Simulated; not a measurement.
**Optical spectrum of Lu2CF2 (model structure), level by level**

Aim: to see which settings the spectrum of Lu2CF2 (model structure) depends on, and what each costs. The structure is a model built here, which may or may not match a known phase.

Calculated with an electronic-structure code; DFT, PBE, plane-wave PAW, default files, scalar-relativistic, independent-particle optical response without local fields.

### 1. Starting point

The cell holds 5 atoms: 2 Lu, 2 F and 1 C. Cell: a = 3.143 Å, b = 3.143 Å, c = 34.341 Å, α = 90.0°, β = 90.0°, γ = 60.0°. All Cl replaced by F in a single layer of Lu2CCl2. Vacuum lies along c. The height across the vacuum is the one that the program set for its solve, not the one typed.

### 2. Relaxation

Spectra hang on bond lengths, so the cell is first brought to its minimum.

This step: DFT, PBE, plane-wave PAW, default files, scalar-relativistic, relaxation.

Input file input.yaml:

```yaml
crystal:
  lattice:
    - [3.14258269, 0.0, 0.0]
    - [1.57129134, 2.72155644, 0.0]
    - [0.0, 0.0, 22.01544177]
  atoms:
    - { symbol: Lu, position: [0.66666667, 0.66666667, 0.55127201] }
    - { symbol: Lu, position: [0.33333333, 0.33333333, 0.44872799] }
    - { symbol: F, position: [0.66666667, 0.66666667, 0.38030197] }
    - { symbol: F, position: [0.33333333, 0.33333333, 0.61969803] }
    - { symbol: C, position: [0.0, 0.0, 0.5] }
  periodic: [true, true, false]
kpoints:
  mp_grid: { grid: [10, 10, 1] }
scf:
  occupations: { method: fermi_dirac, width: 0.05 }
hamiltonian:
  xc: pbe
  pseudopotentials: { kind: paw }
output:
  forces: true
  stress: true
relax:
  f_tol: 0.02
  max_steps: 50
  cell: {}
```

Command:

```bash
dft run input.yaml --threads 4 --pin off --max-ram 8192MiB --backend cpu --events-out ev --progress --plain --runs-dir out
```

Numbers of over 12 decimals in the logs are rounded to 6 here.

The log of the run:

```text
[...]
cell:  # Å, volume = 360.0299 Å³
    - [3.479354, 3.196106835022255e-9, 0]
    - [1.739677, 3.013209, 0]
    - [0, 0, 34.340820]
  atoms:
    - { symbol: Lu, position: [0.666667, 0.666667, 0.359029] }
    - { symbol: Lu, position: [0.333333, 0.333333, 0.282058] }
    - { symbol: F, position: [0.666667, 0.666667, 0.247349] }
    - { symbol: F, position: [0.333333, 0.333333, 0.393737] }
    - { symbol: C, position: [0, 0, 0.320543] }
[key lines of the parts left out:]
SCF converged after 8 iterations
Free energy (F): -31338.763302 eV
Fermi energy:    -3.850669 eV
P = ½ c Tr σ = 0.0389 N/m
```

Wall time 20 s (4 threads of Intel Xeon 6975P-C (Granite Rapids), shared host); peak memory 0.84 GiB; 72 s of CPU time.

With the open boundary the program solves in a cell lengthened to 34.3 Å along the normal; volumes below are of that cell.

The steps of the relaxation:

| step | energy less that of the first step (eV) | largest force component (eV/Å) | volume (Å³) |
| --- | --- | --- | --- |
| 1 | 0.0000 | 9.2200 | 293.71 |
| 2 | -2.3194 | 0.9622 | 301.24 |
| 3 | -3.0656 | 0.5715 | 330.91 |
| 4 | -3.2747 | 0.1781 | 348.94 |
| 5 | -3.2828 | 0.0209 | 351.48 |
| 6 | -3.2827 | 0.0010 | 351.76 |
| 7* | -3.4222 | 0.0142 | 351.76 |
| 8 | -3.4349 | 0.0209 | 358.63 |
| 9 | -3.4344 | 0.0215 | 360.11 |
| 10 | -3.4344 | 0.0006 | 360.03 |
| 11* | -3.4398 | 0.0005 | 360.03 |

Relaxation steps marked * repeat the geometry before them on a plane-wave basis chosen anew for their cell, so energy and pressure can jump there.

The run keeps the 12 symmetry operations that it works with, so distortions that break them were not tested.

| cell as run | before | after | change |
| --- | --- | --- | --- |
| a (Å) | 3.143 | 3.479 | +10.7 % |
| b (Å) | 3.143 | 3.479 | +10.7 % |

The atoms that moved most (Å, along periodic axes as changes of fractional coordinates times the final cell, across vacuum about the mean position):

| atom | dx | dy | dz | length |
| --- | --- | --- | --- | --- |
| Lu2 | 0.000 | 0.000 | -0.193 | 0.193 |
| Lu1 | 0.000 | 0.000 | 0.193 | 0.193 |
| F4 | 0.000 | 0.000 | -0.122 | 0.122 |
| F3 | 0.000 | 0.000 | 0.122 | 0.122 |

The relaxed structure:

```xyz
5
Lattice="3.4794 0.0000 0.0000 1.7397 3.0132 0.0000 0.0000 0.0000 34.3408" Properties=species:S:1:pos:R:3
Lu    3.4794    2.0088   12.3294
Lu    1.7397    1.0044    9.6861
F     3.4794    2.0088    8.4942
F     1.7397    1.0044   13.5213
C     0.0000    0.0000   11.0077
```

The relaxation ends with a largest force component of 4.8e-4 eV/Å.

### 3. Spectrum

The spectrum is a sum over vertical transitions between filled and empty bands at the fixed density, so many empty bands are needed.

This step: DFT, PBE, plane-wave PAW, default files, scalar-relativistic, independent-particle optical response without local fields.

Input file input.yaml:

```yaml
crystal:
  lattice:
    - [3.4793540077, 3.2e-09, 0.0]
    - [1.7396770011, 3.013208961, 0.0]
    - [0.0, 0.0, 20.03]
  atoms:
    - { symbol: Lu, position: [0.6666666667, 0.6666666667, 0.5659825011] }
    - { symbol: Lu, position: [0.3333333333, 0.3333333333, 0.4340174989] }
    - { symbol: F, position: [0.6666666667, 0.6666666667, 0.3745112026] }
    - { symbol: F, position: [0.3333333333, 0.3333333333, 0.6254887974] }
    - { symbol: C, position: [0.0, 0.0, 0.5] }
kpoints:
  mp_grid: { grid: [9, 9, 1] }
scf:
  occupations: { method: fixed }
hamiltonian:
  xc: pbe
  pseudopotentials: { kind: paw }
output:
  optics:
    e_range: [0, 12]
    de: 0.05
    sigma: 0.1
    nscf_kmesh: { grid: [12, 12, 1] }
    bands: { spectra_wanted_up_to: 12 }
```

The log of the run:

```text
[...]
Crystal: 5 atoms, lattice volume = 209.995 Å³
Basis set: ecut = 420 eV, 4069 PW (Γ)
Bands: 41, of which v1, the nominal top of the filled ones, is band 34 counted from 1 (33 counted from 0)
[...]
k-points: 12 of 81
[...]
SCF 1 converged in 12 iterations: F = -31338.763328 eV  dr2 = 9.57e-13
[...]
SCF converged after 12 iterations
Free energy (F): -31338.763328 eV
[...]
Fermi energy:    1.533698 eV
[...]
(head of the table of spectra)
# eps_inf(xx yy zz) = 3.781279 3.781279 2.673459
# eps_inf_bands = all
# eps_inf_summed_bands(xx yy zz) = 3.711694 3.711694 2.600668
# eps_inf_completed(xx yy zz) = 3.781279 3.781279 2.673459
# k_sum = mesh_cells
# eps2_relative_error = 0.0007
# eps_inf_relative_error = 0.0039
# f_sum_n_eff(xx yy zz) = 26.270139 26.270139 25.895296 of n_electrons = 68.000000
# f_sum_n_eff_momentum_only(xx yy zz) = 24.310745 24.310745 24.041372
# n_bands = 71
# n_bands_set_by = photon_energy
# valid_up_to_ev = 16.393624
# evaluated_top_ev = 76.150000
# all_electron_strengths = true
# band_completion = completed
# lanczos_steps = 10
# wanted_up_to_ev = 12.000000
# change_inside_cells = 0.0010 (estimated)
```

The job ended after 16 s (4 threads; peak memory 1.2 GiB).

Read-outs, printed or worked out from the files:

| Property | Result |
| --- | --- |
| static polarisability along x | 4.433 Å |
| onset (0.5 % absorbance, or the direct gap if higher) | 1.446 eV |
| strongest absorbance peak | 9.334 eV |
| peak absorbance | 19.26 % |
| least direct gap on the mesh | 1.446 eV |
| bands summed | 71 |
| spectra valid up to | 16.39 eV |
| program's estimate of the k-sum error in Im epsilon | 0.07 % |
| electrons in the f-sum | 26.27 |

The absorbance of the free sheet, E ∥ x or y has structure finer than the step of the table below, so its rows give means over 0.5 eV, whole bins alone (the curve runs from 0 to 12 eV). Peaks (eV: height): 2.90: 6.90, 3.50: 6.74, 6.85: 14.9, 9.35: 19.2.

Absorbance of the free sheet, E ∥ x or y against photon energy; means over each step:

| photon energy (eV) | absorbance of the free sheet, E ∥ x or y (%) |
| --- | --- |
| 1.0 | 0.00117 |
| 1.5 | 4.11 |
| 2.0 | 5.44 |
| 2.5 | 5.00 |
| 3.0 | 5.05 |
| 3.5 | 5.03 |
| 4.0 | 3.35 |
| 4.5 | 3.02 |
| 5.0 | 4.97 |
| 5.5 | 4.90 |
| 6.0 | 6.39 |
| 6.5 | 6.40 |
| 7.0 | 13.0 |
| 7.5 | 11.3 |
| 8.0 | 10.6 |
| 8.5 | 9.21 |
| 9.0 | 14.4 |
| 9.5 | 15.9 |
| 10.0 | 11.8 |
| 10.5 | 11.9 |
| 11.0 | 10.1 |
| 11.5 | 8.05 |

### 4. Biaxial strain, x -2.0 %, y -2.0 %

Deforming the cell changes overlaps and with them gaps and oscillator strengths.

Edit input.yaml of step 3 so:

```diff
@@ -2,4 +2,4 @@
   lattice:
-    - [3.4793540077, 3.2e-09, 0.0]
-    - [1.7396770011, 3.013208961, 0.0]
+    - [3.4097669275, 3.1e-09, 0.0]
+    - [1.7048834611, 2.9529447818, 0.0]
     - [0.0, 0.0, 20.03]
```

The log of the run:

```text
[...]
Crystal: 5 atoms, lattice volume = 201.679 Å³
Basis set: ecut = 420 eV, 3931 PW (Γ)
Bands: 41, of which v1, the nominal top of the filled ones, is band 34 counted from 1 (33 counted from 0)
[...]
k-points: 12 of 81
[...]
SCF 1 converged in 12 iterations: F = -31338.701727 eV  dr2 = 3.18e-13
[...]
SCF converged after 12 iterations
Free energy (F): -31338.701727 eV
[...]
Fermi energy:    1.839147 eV
[...]
(head of the table of spectra)
# eps_inf(xx yy zz) = 4.048044 4.048044 2.721569
# eps_inf_bands = all
# eps_inf_summed_bands(xx yy zz) = 3.976652 3.976652 2.646247
# eps_inf_completed(xx yy zz) = 4.048044 4.048044 2.721569
# k_sum = mesh_cells
# eps2_relative_error = 0.0008
# eps_inf_relative_error = 0.0039
# f_sum_n_eff(xx yy zz) = 26.371675 26.371675 25.924465 of n_electrons = 68.000000
# f_sum_n_eff_momentum_only(xx yy zz) = 24.336634 24.336634 24.007742
# n_bands = 70
# n_bands_set_by = photon_energy
# valid_up_to_ev = 16.723199
# evaluated_top_ev = 76.550000
# all_electron_strengths = true
# band_completion = completed
# lanczos_steps = 10
# wanted_up_to_ev = 12.000000
# change_inside_cells = 0.0010 (estimated)
```

The job ended after 14 s (4 threads; peak memory 1.2 GiB; 52 s of CPU time).

This step gave:

| Property | Result |
| --- | --- |
| static polarisability along x | 4.858 Å |
| onset (0.5 % absorbance, or the direct gap if higher) | 1.307 eV |
| strongest absorbance peak | 9.768 eV |
| peak absorbance | 18.69 % |
| least direct gap on the mesh | 1.307 eV |
| bands summed | 70 |
| spectra valid up to | 16.72 eV |
| program's estimate of the k-sum error in Im epsilon | 0.08 % |
| electrons in the f-sum | 26.37 |

The atoms keep their fractional positions in the strained cell; they aren't relaxed.

The absorbance of the free sheet has structure finer than the step of the table below, so its rows give means over 0.25 eV, whole bins alone (the curve runs from 0 to 12 eV). Peaks (eV: height): base run 2.900: 6.90, 3.500: 6.74, 6.850: 14.9, 9.350: 19.2; biaxial strain, x -2.0 %, y -2.0 % 1.450: 6.91, 3.500: 6.48, 7.100: 14.5, 9.750: 18.6.

The runs together. Table of absorbance of the free sheet by photon energy; means over each step:

| photon energy (eV) | base run (%) | biaxial strain, x -2.0 %, y -2.0 % (%) |
| --- | --- | --- |
| 0.75 | 0 | 0 |
| 1.00 | 0 | 0.00694 |
| 1.25 | 0.226 | 2.30 |
| 1.50 | 4.83 | 6.54 |
| 1.75 | 6.06 | 5.60 |
| 2.00 | 5.41 | 5.05 |
| 2.25 | 5.05 | 4.71 |
| 2.50 | 4.83 | 4.45 |
| 2.75 | 5.88 | 5.01 |
| 3.00 | 5.51 | 5.28 |
| 3.25 | 3.10 | 3.35 |
| 3.50 | 5.96 | 5.84 |
| 3.75 | 4.33 | 4.32 |
| 4.00 | 3.27 | 3.23 |
| 4.25 | 2.97 | 2.95 |
| 4.50 | 3.07 | 2.95 |
| 4.75 | 3.10 | 3.08 |
| 5.00 | 5.65 | 4.36 |
| 5.25 | 5.07 | 5.34 |
| 5.50 | 4.74 | 4.70 |
| 5.75 | 5.95 | 5.06 |
| 6.00 | 6.33 | 6.23 |
| 6.25 | 6.19 | 6.33 |
| 6.50 | 5.89 | 6.57 |
| 6.75 | 10.5 | 6.41 |
| 7.00 | 12.7 | 12.2 |
| 7.25 | 12.5 | 13.1 |
| 7.50 | 11.2 | 11.3 |
| 7.75 | 11.1 | 10.8 |
| 8.00 | 10.8 | 11.2 |
| 8.25 | 9.44 | 10.9 |
| 8.50 | 8.77 | 10.0 |
| 8.75 | 11.0 | 9.54 |
| 9.00 | 14.6 | 11.0 |
| 9.25 | 17.6 | 14.2 |
| 9.50 | 15.8 | 15.2 |
| 9.75 | 12.6 | 17.6 |
| 10.00 | 11.7 | 14.1 |
| 10.25 | 12.2 | 12.1 |
| 10.50 | 11.7 | 12.0 |
| 10.75 | 11.4 | 12.6 |
| 11.00 | 9.98 | 12.1 |
| 11.25 | 9.00 | 11.0 |
| 11.50 | 7.81 | 10.0 |
| 11.75 | 7.90 | 9.17 |

The static polarisability goes from 4.43 to 4.86 Å, the least direct gap goes from 1.45 to 1.31 eV, the onset goes from 1.45 to 1.31 eV and the strongest peak goes from 9.33 to 9.77 eV, at about the same cost.

### 5. Spin-orbit coupling

Spin-orbit coupling splits p, d and f bands, most on heavy atoms, and doubles the states to solve for.

This step: DFT, PBE, plane-wave PAW, default files, with spin-orbit coupling, independent-particle optical response without local fields.

Edit input.yaml of step 4 so:

```diff
@@ -2,4 +2,4 @@
   lattice:
-    - [3.4097669275, 3.1e-09, 0.0]
-    - [1.7048834611, 2.9529447818, 0.0]
+    - [3.4793540077, 3.2e-09, 0.0]
+    - [1.7396770011, 3.013208961, 0.0]
     - [0.0, 0.0, 20.03]
@@ -17,3 +17,6 @@
   xc: pbe
-  pseudopotentials: { kind: paw }
+  pseudopotentials: { kind: paw_fr }
+magnetization:
+  noncollinear: true
+  spin_orbit: true
 output:
```

The log of the run:

```text
[...]
Crystal: 5 atoms, lattice volume = 209.995 Å³
Basis set: ecut = 420 eV, 4069 PW (Γ)
Bands: 82, of which v1, the nominal top of the filled ones, is band 68 counted from 1 (67 counted from 0)
[...]
k-points: 12 of 81
[...]
SCF 1 converged in 15 iterations: F = -31373.037103 eV  dr2 = 1.56e-12
[...]
SCF converged after 15 iterations
Magnetization: |M| = 0.0000 μB,  M = (+0.0000, +0.0000, +0.0000) μB
[...]
Free energy (F): -31373.037103 eV
[...]
Fermi energy:    1.560011 eV
[...]
(head of the table of spectra)
# eps_inf(xx yy zz) = 3.808588 3.808588 2.681127
# eps_inf_bands = all
# eps_inf_summed_bands(xx yy zz) = 3.737431 3.737431 2.606082
# eps_inf_completed(xx yy zz) = 3.808588 3.808588 2.681127
# k_sum = mesh_cells
# eps2_relative_error = 0.0006
# eps_inf_relative_error = 0.0039
# f_sum_n_eff(xx yy zz) = 26.115770 26.115770 25.691879 of n_electrons = 68.000000
# f_sum_n_eff_momentum_only(xx yy zz) = 24.231752 24.231752 23.921609
# n_bands = 140
# n_bands_set_by = photon_energy
# valid_up_to_ev = 16.367898
# evaluated_top_ev = 76.000000
# all_electron_strengths = true
# band_completion = completed
# lanczos_steps = 10
# wanted_up_to_ev = 12.000000
# change_inside_cells = 0.0009 (estimated)
```

Elapsed: 2.6 min, on 4 threads; peak memory 2.4 GiB; 7.9 min of CPU time.

This step gave:

- static polarisability along x: 4.477 Å
- onset (0.5 % absorbance, or the direct gap if higher): 1.417 eV
- strongest absorbance peak: 9.325 eV
- peak absorbance: 18.21 %
- least direct gap on the mesh: 1.417 eV
- bands summed: 140
- spectra valid up to: 16.37 eV
- program's estimate of the k-sum error in Im epsilon: 0.06 %
- electrons in the f-sum: 26.12

The absorbance of the free sheet has structure finer than the step of the table below, so its rows give means over 0.25 eV, whole bins alone (the curve runs from 0 to 12 eV). Peaks (eV: height): base run 2.900: 6.90, 3.500: 6.74, 6.850: 14.9, 9.350: 19.2; spin-orbit coupling 2.900: 6.89, 3.450: 6.35, 6.850: 13.8, 9.350: 18.1.

The runs together. Table of absorbance of the free sheet by photon energy; means over each step:

| photon energy (eV) | base run (%) | spin-orbit coupling (%) |
| --- | --- | --- |
| 1.00 | 0 | 2.8e-5 |
| 1.25 | 0.226 | 0.407 |
| 1.50 | 4.83 | 5.20 |
| 1.75 | 6.06 | 5.78 |
| 2.00 | 5.41 | 5.30 |
| 2.25 | 5.05 | 5.06 |
| 2.50 | 4.83 | 4.88 |
| 2.75 | 5.88 | 6.01 |
| 3.00 | 5.51 | 5.27 |
| 3.25 | 3.10 | 3.53 |
| 3.50 | 5.96 | 5.70 |
| 3.75 | 4.33 | 4.21 |
| 4.00 | 3.27 | 3.30 |
| 4.25 | 2.97 | 3.09 |
| 4.50 | 3.07 | 3.24 |
| 4.75 | 3.10 | 3.45 |
| 5.00 | 5.65 | 5.61 |
| 5.25 | 5.07 | 4.63 |
| 5.50 | 4.74 | 4.59 |
| 5.75 | 5.95 | 5.88 |
| 6.00 | 6.33 | 6.21 |
| 6.25 | 6.19 | 5.99 |
| 6.50 | 5.89 | 6.12 |
| 6.75 | 10.5 | 11.0 |
| 7.00 | 12.7 | 12.1 |
| 7.25 | 12.5 | 12.3 |
| 7.50 | 11.2 | 11.2 |
| 7.75 | 11.1 | 11.1 |
| 8.00 | 10.8 | 10.8 |
| 8.25 | 9.44 | 9.74 |
| 8.50 | 8.77 | 9.34 |
| 8.75 | 11.0 | 11.3 |
| 9.00 | 14.6 | 15.0 |
| 9.25 | 17.6 | 16.9 |
| 9.50 | 15.8 | 14.6 |
| 9.75 | 12.6 | 12.1 |
| 10.00 | 11.7 | 12.0 |
| 10.25 | 12.2 | 12.4 |
| 10.50 | 11.7 | 12.0 |
| 10.75 | 11.4 | 10.9 |
| 11.00 | 9.98 | 9.67 |
| 11.25 | 9.00 | 9.39 |
| 11.50 | 7.81 | 8.64 |
| 11.75 | 7.90 | 8.77 |

The static polarisability goes from 4.43 to 4.48 Å, the least direct gap goes from 1.45 to 1.42 eV, the onset goes from 1.45 to 1.42 eV and the strongest peak stays at 9.33 eV, at 9.8 times the base run's time.

### 6. Cost and result

Times are for 4 threads of Intel Xeon 6975P-C (Granite Rapids), shared host. The series side by side:

| no. | run | static polarisability along x (Å) | onset (0.5 % absorbance, or the direct gap if higher) (eV) | strongest absorbance peak (eV) | time | memory (GiB) |
| --- | --- | --- | --- | --- | --- | --- |
| 1 | spectrum | 4.433 | 1.446 | 9.334 | 16 s | 1.2 |
| 2 | biaxial strain, x -2.0 %, y -2.0 % | 4.858 | 1.307 | 9.768 | 14 s | 1.2 |
| 3 | spin-orbit coupling | 4.477 | 1.417 | 9.325 | 2.6 min | 2.4 |

### 7. What came out

```
static polarisability along x                         : 4.43 Å
onset (0.5 % absorbance, or the direct gap if higher) : 1.45 eV
strongest absorbance peak                             : 9.33 eV
peak absorbance                                       : 19.3 %
```

What this shows: The static polarisability moves most in “biaxial strain, x -2.0 %, y -2.0 %” (+10 %). It changes by under 1 % in “spin-orbit coupling”. Lines 0.1 eV wide carry a tail of absorption under the direct gap, past the threshold already at 1.34 eV. Across the runs of step 6 the static polarisability along x runs from 4.43 Å (spectrum) to 4.86 Å (biaxial strain, x -2.0 %, y -2.0 %), while the wall time spans a factor of 11. Excitons and phonon-assisted transitions are missing, and so are local fields; PBE gaps are as a rule too small, which pulls the onset down and the polarisability up. In the base run ε includes the program's bounded estimate of what the bands above those summed add. Spin-orbit coupling is left out of the base run although heavy atoms are present. In the base run the cell is 20.0 Å high, and the in-plane polarisability is (ε − 1) times that height over 4π; a run in another cell uses its own height.

[Logs are printed without paths, hosts, clocks, repeated set-up lines and the standing remarks that a program may print on its own settings, such as how far it seeks lower states.]

[Hosts, paths, dates, database ids (printed as entryN), source tags and the programs' standing remarks are cut or masked in the printed files.]
